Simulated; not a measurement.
System: SiSeS (model structure).

The cell holds 3 atoms: 1 Se, 1 S and 1 Si. Cell: a = 3.407 Å, b = 3.407 Å, c = 29.450 Å, α = 90.0°, β = 90.0°, γ = 120.0°. All Sn replaced by Si in a single layer of SnSeS. Vacuum lies along c.

```
Se S Si
1.0
     3.40657    0.00000    0.00000
    -1.70328    2.95018    0.00000
     0.00000    0.00000   29.45018
Se S Si
1 1 1
Cartesian
  0.0000 0.0000 10.8997
  1.7033 0.9834 8.1411
  0.0000 1.9668 9.4441
```

Computed with an electronic-structure code: DFT, PBE, plane-wave PAW, default files, scalar-relativistic, independent-particle optical response without local fields. Settings: response mesh 18×18×1, line width 0.1 eV, scissors 1.5 eV, cutoff 420 eV, fixed occupations, geometry relaxed. Values taken over the cell's volume include its vacuum. Excitons and phonon-assisted transitions are missing, and so are local fields.

Predict the Im polarisability per area against photon energy.

Light drives vertical transitions, so the absorption sets in only above the least direct gap, 2.91 eV, apart from the broadening. Distinct peaks of the Im polarisability per area, E ∥ x or y stand at 4.95, 6.05, 6.65 and 7.30 eV; the one at 6.65 eV is strongest. It passes 3 % of its top at 2.9 eV.

The Im polarisability per area, E ∥ x or y has structure finer than the step of the table below, so its rows give means over 0.5 eV, whole bins alone (the curve runs from 0 to 15 eV). Peaks (eV: height): 4.95: 2.63, 6.05: 10.5, 6.65: 10.8, 7.30: 8.87.

The Im polarisability per area, E ∥ x or y by photon energy; means over each step:

```
photon energy (eV)  Im polarisability per area, E ∥ x or y (Å)
               2.5                                      7.7e-4
               3.0                                       0.637
               3.5                                        1.00
               4.0                                        1.24
               4.5                                        1.43
               5.0                                        1.84
               5.5                                        6.45
               6.0                                        9.05
               6.5                                        8.07
               7.0                                        7.12
               7.5                                        7.48
               8.0                                        5.71
               8.5                                        4.56
               9.0                                        3.37
               9.5                                        2.97
              10.0                                        2.22
              10.5                                        1.60
              11.0                                        1.44
              11.5                                       0.991
              12.0                                       0.703
              12.5                                       0.678
              13.0                                       0.568
              13.5                                       0.610
              14.0                                       0.602
              14.5                                       0.499
```

Measured cost: 42 s on 4 threads of Intel Xeon Platinum 8259CL at 2.50GHz (Skylake/Cascade Lake), shared host (SCF and optical response, PBE, SiSeS, 3 atoms, k-mesh 9×9×1, cutoff 420 eV, dense mesh 18×18×1).

[Logs are printed without paths, hosts, clocks, repeated set-up lines and the standing remarks that a program may print on its own settings, such as how far it seeks lower states.]

[Hosts, paths, dates, database ids (printed as entryN), source tags and the programs' standing remarks are cut or masked in the printed files.]
